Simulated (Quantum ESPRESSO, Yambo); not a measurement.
BaTiO3 (P4mm), treated twice.

The database entry behind the starting cell differs from later determinations by our own check (c/a about 0.6 % short), so it need not match the best structure at ambient conditions.

Symmetry: P4mm, No. 99, tetragonal system. Conventional cell: a = 4.000 Å, b = 4.000 Å, c = 4.018 Å, α = 90.00°, β = 90.00°, γ = 90.00°. Nearest to Ba lie 12 O at 2.79 to 2.88 Å. Nearest to Ti lie 6 O at 1.85 to 2.17 Å. Nearest to O lie 2 Ti at 1.85 to 2.17 Å and 4 Ba at 2.83 Å. O has 2 Ti at 2.00 Å and 4 Ba at 2.79 to 2.88 Å nearest. Farther neighbours and most contacts between anions are not listed.

```xyz
5
Lattice="3.9998 0.0000 0.0000 0.0000 3.9998 0.0000 0.0000 0.0000 4.0180" Properties=species:S:1:pos:R:3 pbc="T T T"
Ba    0.0000    0.0000    0.0029
Ti    1.9999    1.9999    1.9513
O     1.9999    1.9999    0.1018
O     1.9999    0.0000    2.0719
O     0.0000    1.9999    2.0719
```

Geometry: measured (diffraction); atoms relaxed with PBE. The runs that relaxed it are not among those shown. Spin-orbit coupling is left out unless a run names it.

The first (Yambo, G0W0 on PBE, norm-conserving files, 4×4×4 mesh, 188 bands, screening to 176.9 eV, Godby-Needs plasmon pole) moved the gap on the mesh from 1.84 eV to 3.31 eV.

Question: What gap does the second give (Yambo, one-shot COHSEX on PBE, norm-conserving files, 4×4×4 mesh, 188 bands, screening to 176.9 eV, static)?

3.91 eV, that is +0.61 eV from the first. The static limit lacks the factor Z and usually overshoots.

In the one-shot COHSEX run levels were corrected at 2 k points alone, so a gap called «on the mesh» is the least over those, and an edge elsewhere would be missed.

The 4×4×4 mesh is coarse for this cell, which bears on the long-range parts of exchange and screening.

Measured cost of this study's runs, whether or not they are used above (PBE, BaTiO3, 5 atoms, cutoff 76 Ry), all on 8 MPI ranks of Intel Xeon 6975P-C (Granite Rapids), shared host:

| program | run | k-mesh | bands | wall time |
| --- | --- | --- | --- | --- |
| Quantum ESPRESSO's pw.x | SCF | 6×6×6 | – | 9.6 s |
| Quantum ESPRESSO's pw.x | states at fixed density | 4×4×4 | 432 | 62 s |

Each time is that of one step. Some steps read the files of earlier runs, which need not all be listed here.

[Paths, hosts, dates, memory and timing lines, banners, echoed tables and standing remarks are left out of the program output.]

[Logs are printed without paths, hosts, clocks, repeated set-up lines and the standing remarks that a program may print on its own settings, such as how far it seeks lower states.]

[Runs of the session that timed out or met a known fault of the program may be left out.]

[Hosts, paths, dates, database ids (printed as entryN), source tags and the programs' standing remarks are cut or masked in the printed files.]

[This study's Quantum ESPRESSO runs used version 7.5.]
